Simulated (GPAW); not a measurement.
# Near-edge structure at the Si K edge of SiS2 (I-42d), part 2 of 3

How does the Si K edge of SiS2 (I-42d) move when the bonds are compressed or stretched?

GPAW 26.7.0; X-ray absorption from dipole matrix elements to empty bands, plane-wave PAW LDA.

So far. Step 2 (The field without a hole): The mesh shows a gap of 2.81 eV, so the hole is first treated in a charged cell, without the excited electron.

**4. Spectrum with FCH, Si atom 5**

The holes are 5.4 Å apart. In GPAW the data set carries the hole's charge, so charge=0 means a charged cell and charge=-1 a neutral one. The excited electron is left out and a uniform background balances the charge. After the field has converged, empty bands are computed with the density fixed and the dipole matrix elements are summed.

The absorber has 4 S at 2.13 Å (distorted tetrahedral, site symmetry -4).

Contents of xas.py:

```python
import numpy as np
from ase import Atoms
from ase.parallel import parprint, paropen
from gpaw import GPAW, PW, FermiDirac, Mixer, MixerDif, setup_paths
from gpaw.test import gen
setup_paths.insert(0, '.')
gen('Si', name='fch1s', xcname='LDA', corehole=(1, 0, 1), write_xml=True)
from gpaw.mpi import world
world.barrier()

atoms = Atoms('S4Si2',
    cell=[[0, -5.42, 0],
     [-5.42, 0, 0],
     [2.71, -2.71, -4.359]],
    scaled_positions=[[0.6478, 0.375, 0.25],
     [0.375, 0.1022, 0.75],
     [0.1022, 0.875, 0.25],
     [0.875, 0.6478, 0.75],
     [0.75, 0.75, 0.5],
     [0, 0, 0]],
    pbc=True)
atoms.calc = calc = GPAW(legacy_gpaw=True, mode=PW(430), xc='LDA', setups={4: 'fch1s'},
    kpts={'size': (4, 4, 4), 'gamma': True}, occupations=FermiDirac(0.02),
    charge=0, mixer=Mixer(0.1, 5, 50), maxiter=150,
    convergence={'density': 0.0001}, txt='scf.txt')
energy = atoms.get_potential_energy() + calc.get_reference_energy()
ef = calc.get_fermi_level()
out = dict(energy=energy, fermi=ef, forces=atoms.get_forces().tolist())
parprint(f'all-electron energy {energy:.4f} eV, Fermi level {ef:.4f} eV')
ev = np.array([[calc.get_eigenvalues(k, s) for k in range(len(calc.get_ibz_k_points()))] for s in range(calc.get_number_of_spins())])
out['homo'], out['lumo'], out['counts'] = ev[ev < ef].max(), ev[ev > ef].min(), sorted(set((ev < ef).sum((0, 2)).tolist()))
out['filled'] = (ev[:, 0] < ef).sum(1).tolist()

from ase.units import Ha
from gpaw.xas import dipole_matrix_elements
nb = int(calc.get_number_of_electrons() / 2) + 79
top, nb = nb, nb + 8 + nb // 12
nscf = calc.fixed_density(kpts={'size': (5, 5, 5), 'gamma': True}, nbands=nb,
    convergence={'bands': top, 'eigenstates': 1e-5}, maxiter=60, txt='nscf.txt')
cell = atoms.cell.array
ops = [cell.T @ U.T @ np.linalg.inv(cell.T) for U in nscf.wfs.kd.symmetry.op_scc]
filled = [16]  # bands filled in the ground state, by spin
E = np.arange(-6, 34, 0.1)
fwhm = np.interp(E, [4, 25], [0.9, 3.5])
Y, X, zero, highest = 0, 0, 1e9, 1e9
for spin in range(nscf.get_number_of_spins()):
    wfs = nscf.wfs
    A = dipole_matrix_elements(wfs.setups[4])
    eps = np.zeros((wfs.kd.nibzkpts, nb))
    d = np.zeros((3, A.shape[1], wfs.kd.nibzkpts, nb), complex)
    for kpt in wfs.kpt_u:
        if kpt.s == spin and 4 in kpt.P_ani:
            eps[kpt.k] = kpt.eps_n * Ha
            d[:, :, kpt.k] = (kpt.weight * wfs.nspins / 2) ** 0.5 * np.inner(A, kpt.P_ani[4])
    world.sum(eps)
    world.sum(d)
    T = np.einsum('amkn,bmkn->abkn', d, d.conj()).real
    T = sum(np.einsum('ai,ijkn,bj->abkn', R, T, R) for R in ops) / len(ops)
    empty = np.ones_like(eps, bool) & (np.arange(nb) >= filled[spin])
    zero, highest = min(zero, eps[empty].min()), min(highest, eps[:, top - 1].min())
    lines = [(eps, T, empty)] if spin == 0 else lines + [(eps, T, empty)]
for eps, T, empty in lines:
    f = np.einsum('aakn->akn', T).reshape(3, -1)
    x = eps.ravel() - zero
    w = np.interp(x, E, fwhm) / 2.35482
    g = np.exp(-0.5 * ((E[:, None] - x) / w) ** 2) / (w * (2 * np.pi) ** 0.5)
    Y = Y + (f * empty.ravel()) @ g.T
    X = X + (f * ~empty.ravel()) @ g.T
out.update(E=E.round(2).tolist(), xas=Y.tolist(), xes=X.tolist(), zero=zero, valid=highest - zero, nk=len(eps), nb=nb)
for i in range(0, len(E), 10):
    parprint(f'{E[i]:7.2f}', *(f'{v:10.3e}' for v in Y[:, i]))
import json
with paropen('out.json', 'w') as f:
    json.dump(out, f)
```

Launch:

```sh
$ OMP_NUM_THREADS=1 mpirun -n 2 gpaw python xas.py
```

Numbers of over 12 decimals in the logs are rounded to 6 here.

The program printed:

```text
Input parameters:
  convergence: {density: 0.0001}
  kpts: {gamma: True,
         size: (4, 4, 4)}
  maxiter: 150
  mixer: {backend: pulay,
          beta: 0.1,
          method: separate,
          nmaxold: 5,
          weight: 50}
  mode: {ecut: 430.0,
         name: pw}
  occupations: {fixmagmom: False,
                name: fermi-dirac,
                width: 0.02}
  setups: {4: fch1s}

Initialize ...

[... PAW data sets ...]

Reference energy: -57162.170663  # eV

Spin-paired calculation

[... convergence settings ...]
Symmetries present (total): 4
  [... symmetry matrices ...]

64 k-points: 4 x 4 x 4 Monkhorst-Pack grid + [1/8,1/8,1/8]
14 k-points in the irreducible part of the Brillouin zone
       k-points in crystal coordinates                weights
   0:     0.00000000    0.00000000    0.00000000          1/64
   1:     0.00000000    0.00000000    0.25000000          2/64
   2:     0.00000000    0.00000000    0.50000000          1/64
   3:     0.25000000    0.00000000    0.25000000          8/64
   4:     0.25000000    0.00000000    0.50000000          8/64
   5:     0.25000000    0.25000000    0.00000000          4/64
   6:     0.25000000    0.25000000    0.25000000          8/64
   7:     0.25000000    0.25000000    0.50000000          4/64
   8:     0.50000000    0.00000000    0.25000000          4/64
   9:     0.50000000    0.00000000    0.50000000          4/64
          ...
  13:     0.50000000    0.50000000    0.50000000          2/64

Wave functions: Plane wave expansion
  Cutoff energy: 430.000 eV
  Number of coefficients (min, max): 2575, 2615
  Pulay-stress correction: 0.000000 eV/Ang^3 (de/decut=0.000000)
  Using FFTW library
  Wavefunction extrapolation:
    Improved wavefunction reuse through dual PAW basis

Occupation numbers: Fermi-Dirac:
  width: 0.0200  # eV

Eigensolver
   Davidson(niter=2)

Densities:
  Coarse grid: 28*28*28 grid
  Fine grid: 56*56*56 grid
  Total Charge: 1.000000

Density mixing:
  Method: separate
  Backend: pulay
  Linear mixing parameter: 0.1
  old densities: 5
  Width of damping distribution: 1.1
  Damping of long wavelength oscillations: 50

[... Hamiltonian set-up ...]
Number of atoms: 6
Number of atomic orbitals: 24
Number of bands in calculation: 24
Number of valence electrons: 32
Bands to converge: occupied

... initialized

Initializing position-dependent things.

Density initialized from atomic densities
Creating initial wave functions:
  24 bands from LCAO basis set

                     Si

           S

               S

           Si         S

             S

Atomic positions and initial magnetic moments

Positions:
   0 S     -1.355000   -4.188576   -1.089750    ( 0.0000,  0.0000,  0.0000)
   1 S      1.478576   -4.065000   -3.269250    ( 0.0000,  0.0000,  0.0000)
   2 S     -4.065000   -1.231424   -1.089750    ( 0.0000,  0.0000,  0.0000)
   3 S     -1.478576   -6.775000   -3.269250    ( 0.0000,  0.0000,  0.0000)
   4 Si    -2.710000   -5.420000   -2.179500    ( 0.0000,  0.0000,  0.0000)
   5 Si     0.000000    0.000000    0.000000    ( 0.0000,  0.0000,  0.0000)

Unit cell:
           periodic     x           y           z      points  spacing
  1. axis:    yes    0.000000   -5.420000    0.000000    28     0.1644
  2. axis:    yes   -5.420000    0.000000    0.000000    28     0.1644
  3. axis:    yes    2.710000   -2.710000   -4.359000    28     0.1557

  Lengths:   5.420000   5.420000   5.804230
  Angles:  117.833314  62.166686  90.000000

Effective grid spacing dv^(1/3) = 0.1800

iter:   1   -48.309074
iter:   2   -47.899638   -1.23  -0.94
iter:   3   -47.309764   -1.55  -1.00
iter:   4   -47.269289   -2.88  -1.22
iter:   5   -47.255661   -2.11  -1.31
iter:   6   -47.255886c  -2.94  -1.90
iter:   7   -47.234744   -2.74  -1.89
iter:   8   -47.233685   -4.64  -2.57
iter:   9   -47.233524c  -4.69  -2.80
iter:  10   -47.233497c  -5.45  -2.97
iter:  11   -47.233485c  -5.89  -3.45
iter:  12   -47.233483c  -7.17  -3.72
iter:  13   -47.233482c  -6.66  -3.82
iter:  14   -47.233481c  -7.57c -4.00c

Converged after 14 iterations.

Dipole moment: (-0.017159, -0.017159, 0.000000) |e|*Ang

Energy contributions relative to reference atoms: (reference = -57162.170663)

Kinetic:         +7.459312
Potential:      -23.490006
External:        +0.000000
XC:             -31.185256
Entropy (-ST):   -0.000000
Local:           -0.017531
SIC:             +0.000000
--------------------------
Free energy:    -47.233481
Extrapolated:   -47.233481

Showing only first 2 kpts
 Kpt  Band  Eigenvalues  Occupancy
  0    14      2.59111    2.00000
  0    15      2.93167    2.00000
  0    16      5.51738    0.00000
  0    17      6.13566    0.00000

  1    14      2.55490    2.00000
  1    15      2.55490    2.00000
  1    16      5.65526    0.00000
[...]
Fermi level: 3.73920

Gap: 2.112 eV
Transition (v -> c):
  (s=0, k=4, n=15, [0.25, 0.00, 0.50]) -> (s=0, k=2, n=16, [0.00, 0.00, 0.50])
Direct/indirect transitions are different
Direct gap: 2.199 eV
Transition at: (s=0, k=2, n=15, [0.00, 0.00, 0.50])

Forces in eV/Ang:
  0 S    -0.75061    0.00223   -0.47485
  1 S    -0.00223   -0.75061    0.47485
  2 S     0.75061   -0.00223   -0.47485
  3 S     0.00223    0.75061    0.47485
  4 Si    0.00000    0.00000    0.00000
  5 Si    0.00000    0.00000    0.00000
Scalar-relativistic atomic LDA calculation for Si (Silicon, Z=14)
Core hole in 1s state (1s occupation: 1.0)
450 radial gridpoints.
|------------------------------------------------|
|------------------------------------------------|
[... the atom generator's iteration count ...]

Energy contributions:
-------------------------
Kinetic:     +220.780583
XC:           -16.024777
Potential:   -425.439960
-------------------------
Total:       -220.684154

state      eigenvalue         ekin         rmax
-----------------------------------------------
1s^1.0 :   -70.908741    95.421565        0.072
2s^2.0 :    -6.456485    14.802915        0.434
2p^6.0 :    -4.992185    14.606350        0.356
3s^2.0 :    -0.832237     2.282916        1.576
3p^2.0 :    -0.531202     1.774628        1.742
-----------------------------------------------
(units: Bohr and Hartree)

Generating PAW setup
Kinetic energy of the core from tauc = 213.098295270902
Cutoffs:
rc(s)=2.000
rc(p)=2.000
rc(d)=2.000
rc(vbar)=1.800
rc(comp)=2.000
rc(nct)=2.000

Kinetic energy of the core states: 212.665494
Charge: 1.0
Core electrons: 9.0
Valence electrons: 4.0
Pseudo-core charge: 0.076274
Shape function alpha=2.500
Pseudo-electron charge 4.459138
state    eigenvalue         norm
--------------------------------
3s(2) :    -0.832237     1.189334
*s    :     0.167763
3p(2) :    -0.531202     1.002098
*p    :     0.468798
*d    :     0.000000
--------------------------------

Diagonalizing with gridspacing h=0.050

state   all-electron     PAW
-------------------------------
3s:      -0.832237    -0.832487
3p:      -0.531202    -0.531501
*d:                   -0.147046
*f:                   -0.019078
-------------------------------
<dir> UserWarning: Initial realspace grid (27,27,28) inconsistent with symmetries.
  warnings.warn(
<dir> UserWarning: Using symmetrized grid: (28,28,28).

  warnings.warn('Using symmetrized grid: ({},{},{}).\n'.format(*N_c))
<dir> UserWarning: Initial realspace grid (27,27,28) inconsistent with symmetries.
  warnings.warn(
<dir> UserWarning: Using symmetrized grid: (28,28,28).

  warnings.warn('Using symmetrized grid: ({},{},{}).\n'.format(*N_c))
all-electron energy -57209.4041 eV, Fermi level 3.7392 eV
[...]
31.00  3.348e-06  3.348e-06  4.450e-06
  32.00  3.354e-06  3.354e-06  4.555e-06
  33.00  3.221e-06  3.221e-06  4.457e-06
```

Elapsed: 73 s, on 2 MPI ranks of Arm Neoverse V1, shared host; peak memory 0.29 GiB; 2.4 min of CPU time.

The Si K spectrum, Si atom 5, full core hole (charged cell) (energy from the lowest empty level; intensity scaled to a mean of 1 over the first 20 eV; polarised curves are means over the symmetry-equivalent atoms):

```csv
E (eV),isotropic,ε ⊥ c,ε ∥ c
-2.0,0.00,0.00,0.00
-1.5,0.00,0.00,0.00
-1.0,0.00,0.00,0.00
-0.5,0.02,0.02,0.02
0.0,0.19,0.14,0.28
0.5,0.82,0.64,1.17
1.0,2.24,2.06,2.58
1.5,3.89,3.63,4.39
2.0,3.61,3.46,3.90
2.5,1.84,1.83,1.87
3.0,1.28,1.28,1.28
3.5,1.25,1.02,1.72
4.0,1.09,1.12,1.01
4.5,1.07,1.40,0.40
5.0,0.89,1.18,0.32
5.5,0.59,0.73,0.31
6.0,0.50,0.60,0.32
6.5,0.53,0.63,0.34
7.0,0.59,0.69,0.39
7.5,0.66,0.76,0.48
8.0,0.74,0.83,0.57
8.5,0.78,0.83,0.67
9.0,0.80,0.80,0.80
9.5,0.81,0.79,0.86
10.0,0.82,0.81,0.83
10.5,0.82,0.82,0.82
11.0,0.82,0.80,0.87
11.5,0.82,0.77,0.93
12.0,0.82,0.74,0.99
12.5,0.82,0.72,1.04
13.0,0.81,0.71,1.03
13.5,0.79,0.70,0.96
14.0,0.76,0.71,0.85
14.5,0.74,0.74,0.74
15.0,0.73,0.77,0.65
15.5,0.73,0.80,0.60
16.0,0.74,0.82,0.59
16.5,0.75,0.82,0.61
17.0,0.75,0.80,0.64
17.5,0.73,0.76,0.68
18.0,0.72,0.73,0.72
18.5,0.73,0.71,0.76
19.0,0.74,0.71,0.79
19.5,0.75,0.73,0.80
20.0,0.76,0.74,0.80
20.5,0.76,0.76,0.78
21.0,0.76,0.76,0.75
21.5,0.75,0.76,0.71
22.0,0.73,0.76,0.68
22.5,0.71,0.75,0.63
23.0,0.69,0.73,0.59
23.5,0.66,0.72,0.55
24.0,0.65,0.71,0.53
24.5,0.64,0.70,0.51
25.0,0.63,0.69,0.51
25.5,0.62,0.68,0.51
26.0,0.62,0.67,0.52
26.5,0.60,0.64,0.52
27.0,0.59,0.62,0.53
27.5,0.57,0.59,0.54
28.0,0.56,0.56,0.55
28.5,0.55,0.54,0.57
29.0,0.54,0.52,0.59
29.5,0.54,0.51,0.61
30.0,0.55,0.51,0.64
30.5,0.56,0.51,0.67
```

Main maxima below 24 eV (height): 1.7 eV (4.09) and 12.4 eV (0.82). A K edge sees empty p states on the absorber.

The hole costs E(hole) − E(ground) = 1840.69 eV, and the lowest empty level of the hole cell on the spectrum's mesh lies at 5.19 eV, which puts the zero at 1845.88 eV. One term is added: -14.86 eV, since the hole is spin-paired here and a spin-polarised one costs that much less in the free atom (computed apart). The photon energy is then 1831.02 eV. The tabulated edge of the element is 1839 eV. The functional and the charged cell's background leave an error in such absolute values: in the free atom LDA prices this hole 7.8 eV below PBE (computed apart), and PBE is itself good to a few eV.

**5. Cell without a hole, the energy reference**

The cell changes for the next run, so it gets a reference energy of its own.

The cell differs from the one that the last finished run ended in (a 5.420 → 5.252 Å, b 5.420 → 5.252 Å, c 5.804 → 5.625 Å).

Contents of scf.py:

```python
import numpy as np
from ase import Atoms
from ase.parallel import parprint, paropen
from gpaw import GPAW, PW, FermiDirac, Mixer, MixerDif, setup_paths
from gpaw.test import gen
setup_paths.insert(0, '.')
gen('Si', name='nch1s', xcname='LDA', corehole=(1, 0, 0), write_xml=True)
from gpaw.mpi import world
world.barrier()

atoms = Atoms('S4Si2',
    cell=[[0, -5.25226243, 0],
     [-5.25226243, 0, 0],
     [2.62613121, -2.62613121, -4.22409814]],
    scaled_positions=[[0.6478, 0.375, 0.25],
     [0.375, 0.1022, 0.75],
     [0.1022, 0.875, 0.25],
     [0.875, 0.6478, 0.75],
     [0.75, 0.75, 0.5],
     [0, 0, 0]],
    pbc=True)
atoms.calc = calc = GPAW(legacy_gpaw=True, mode=PW(430), xc='LDA', setups={4: 'nch1s'},
    kpts={'size': (4, 4, 4), 'gamma': True}, occupations=FermiDirac(0.02),
    charge=0, mixer=Mixer(0.1, 5, 50), maxiter=150,
    convergence={'density': 0.0001}, txt='scf.txt')
energy = atoms.get_potential_energy() + calc.get_reference_energy()
ef = calc.get_fermi_level()
out = dict(energy=energy, fermi=ef, forces=atoms.get_forces().tolist())
parprint(f'all-electron energy {energy:.4f} eV, Fermi level {ef:.4f} eV')
ev = np.array([[calc.get_eigenvalues(k, s) for k in range(len(calc.get_ibz_k_points()))] for s in range(calc.get_number_of_spins())])
out['homo'], out['lumo'], out['counts'] = ev[ev < ef].max(), ev[ev > ef].min(), sorted(set((ev < ef).sum((0, 2)).tolist()))
out['filled'] = (ev[:, 0] < ef).sum(1).tolist()
import json
with paropen('out.json', 'w') as f:
    json.dump(out, f)
```

Launch:

```sh
$ OMP_NUM_THREADS=1 mpirun -n 2 gpaw python scf.py
```

The program printed:

```text
Input parameters:
  convergence: {density: 0.0001}
  kpts: {gamma: True,
         size: (4, 4, 4)}
  maxiter: 150
  mixer: {backend: pulay,
          beta: 0.1,
          method: separate,
          nmaxold: 5,
          weight: 50}
  mode: {ecut: 430.0,
         name: pw}
  occupations: {fixmagmom: False,
                name: fermi-dirac,
                width: 0.02}
  setups: {4: nch1s}

Initialize ...

[...]
--------------------------------
3s(2) :    -0.399754     1.114161
*s    :     0.600246
3p(2) :    -0.152955     1.005401
*p    :     0.847045
*d    :     0.000000
--------------------------------

Diagonalizing with gridspacing h=0.050

state   all-electron     PAW
-------------------------------
3s:      -0.399754    -0.399911
3p:      -0.152955    -0.153089
*d:                    0.032715
*f:                    0.069217
-------------------------------
all-electron energy -59049.7929 eV, Fermi level 5.0046 eV
[key lines of the parts left out:]
Converged after 13 iterations.
Dipole moment: (-0.051961, -0.051961, -0.000000) |e|*Ang
Free energy:    -34.030710
Fermi level: 5.00459
```

Wall time 26 s (2 MPI ranks); peak memory 0.21 GiB; 51 s of CPU time.

Reference energy: -59049.793 eV with the cores included.

**6. Spectrum with FCH, Si atom 5**

Shorter bonds are expected to push antibonding states and scattering resonances up, and longer ones down; the cell is scaled to test that.

Changed against the first core-hole run: volume scale from 1 to 0.91.

Changes to xas.py since step 4:

```diff
@@ -11,5 +11,5 @@
 atoms = Atoms('S4Si2',
-    cell=[[0, -5.42, 0],
-     [-5.42, 0, 0],
-     [2.71, -2.71, -4.359]],
+    cell=[[0, -5.25226243, 0],
+     [-5.25226243, 0, 0],
+     [2.62613121, -2.62613121, -4.22409814]],
     scaled_positions=[[0.6478, 0.375, 0.25],
@@ -35,3 +35,3 @@
 from gpaw.xas import dipole_matrix_elements
-nb = int(calc.get_number_of_electrons() / 2) + 79
+nb = int(calc.get_number_of_electrons() / 2) + 72
 top, nb = nb, nb + 8 + nb // 12
```

Launch:

```sh
$ OMP_NUM_THREADS=1 mpirun -n 2 gpaw python xas.py
```

The program printed:

```text
Input parameters:
  convergence: {density: 0.0001}
  kpts: {gamma: True,
         size: (4, 4, 4)}
  maxiter: 150
  mixer: {backend: pulay,
          beta: 0.1,
          method: separate,
          nmaxold: 5,
          weight: 50}
  mode: {ecut: 430.0,
         name: pw}
  occupations: {fixmagmom: False,
                name: fermi-dirac,
                width: 0.02}
  setups: {4: fch1s}

Initialize ...

[...]
*p    :     0.468798
*d    :     0.000000
--------------------------------

Diagonalizing with gridspacing h=0.050

state   all-electron     PAW
-------------------------------
3s:      -0.832237    -0.832487
3p:      -0.531202    -0.531501
*d:                   -0.147046
*f:                   -0.019078
-------------------------------
all-electron energy -57210.2817 eV, Fermi level 4.7716 eV
[...]
32.00  3.367e-06  3.368e-06  4.314e-06
  33.00  3.429e-06  3.429e-06  4.550e-06
[key lines of the parts left out:]
Converged after 17 iterations.
Dipole moment: (-0.127626, -0.127626, -0.000000) |e|*Ang
Free energy:    -48.111058
Fermi level: 4.77160
```

Wall time 3.1 min (2 MPI ranks); peak memory 0.41 GiB.

```csv
E (eV),first run,this run
-2.0,0.00,0.00
-1.0,0.00,0.00
0.0,0.19,0.24
1.0,2.24,2.01
2.0,3.61,3.18
3.0,1.28,1.26
4.0,1.09,1.19
5.0,0.89,0.96
6.0,0.50,0.58
7.0,0.59,0.56
8.0,0.74,0.72
9.0,0.80,0.78
10.0,0.82,0.79
11.0,0.82,0.85
12.0,0.82,0.87
13.0,0.81,0.87
14.0,0.76,0.85
15.0,0.73,0.80
16.0,0.74,0.77
17.0,0.75,0.80
18.0,0.72,0.80
19.0,0.74,0.77
20.0,0.76,0.78
21.0,0.76,0.80
22.0,0.73,0.79
23.0,0.69,0.76
24.0,0.65,0.71
25.0,0.63,0.67
26.0,0.62,0.65
27.0,0.59,0.64
28.0,0.56,0.62
29.0,0.54,0.58
```

The scaled spectrum changes by 12 % r.m.s. The highest intensity below 16 eV goes from 1.7 eV (4.09) to 1.8 eV (3.36).

The photon energy of the zero moves by -0.03 eV.

**7. Reference energy of the cell**

The cell changes for the next run, so it gets a reference energy of its own.

The cell differs from the one that the last finished run ended in (a 5.252 → 5.474 Å, b 5.252 → 5.474 Å, c 5.625 → 5.862 Å).

Changes to scf.py since step 5:

```diff
@@ -11,5 +11,5 @@
 atoms = Atoms('S4Si2',
-    cell=[[0, -5.25226243, 0],
-     [-5.25226243, 0, 0],
-     [2.62613121, -2.62613121, -4.22409814]],
+    cell=[[0, -5.47366686, 0],
+     [-5.47366686, 0, 0],
+     [2.73683343, -2.73683343, -4.40216122]],
     scaled_positions=[[0.6478, 0.375, 0.25],
```

Launch:

```sh
$ OMP_NUM_THREADS=1 mpirun -n 2 gpaw python scf.py
```

The program printed:

```text
Input parameters:
  convergence: {density: 0.0001}
  kpts: {gamma: True,
         size: (4, 4, 4)}
  maxiter: 150
  mixer: {backend: pulay,
          beta: 0.1,
          method: separate,
          nmaxold: 5,
          weight: 50}
  mode: {ecut: 430.0,
         name: pw}
  occupations: {fixmagmom: False,
                name: fermi-dirac,
                width: 0.02}
  setups: {4: nch1s}

Initialize ...

[...]
<dir> UserWarning: Initial realspace grid (27,27,30) inconsistent with symmetries.
  warnings.warn(
<dir> UserWarning: Using symmetrized grid: (30,30,30).

  warnings.warn('Using symmetrized grid: ({},{},{}).\n'.format(*N_c))
<dir> UserWarning: Initial realspace grid (27,27,30) inconsistent with symmetries.
  warnings.warn(
<dir> UserWarning: Using symmetrized grid: (30,30,30).

  warnings.warn('Using symmetrized grid: ({},{},{}).\n'.format(*N_c))
all-electron energy -59050.0556 eV, Fermi level 3.9991 eV
[key lines of the parts left out:]
Converged after 13 iterations.
Dipole moment: (0.079977, 0.079977, -0.000000) |e|*Ang
Free energy:    -34.293417
Fermi level: 3.99909
```

Elapsed: 13 s, on 2 MPI ranks; peak memory 0.2 GiB.

Reference energy: -59050.056 eV with the cores included.

[end of part 2 of 3]

[Banner, clock and machine lines of the logs are left out without a mark of their own.]

[Logs are printed without paths, hosts, clocks, repeated set-up lines and the standing remarks that a program may print on its own settings, such as how far it seeks lower states.]

[Hosts, paths, dates, database ids (printed as entryN), source tags and the programs' standing remarks are cut or masked in the printed files.]

[Lists of maxima count a maximum above −3 eV only where it reaches 4 % of the highest in the window and stands out from its surroundings by 2 % of it (1.5 % where it reaches 55 %); shoulders and weaker maxima are passed over, and of the rest the first, up to two pre-edge ones and the few strongest are named.]
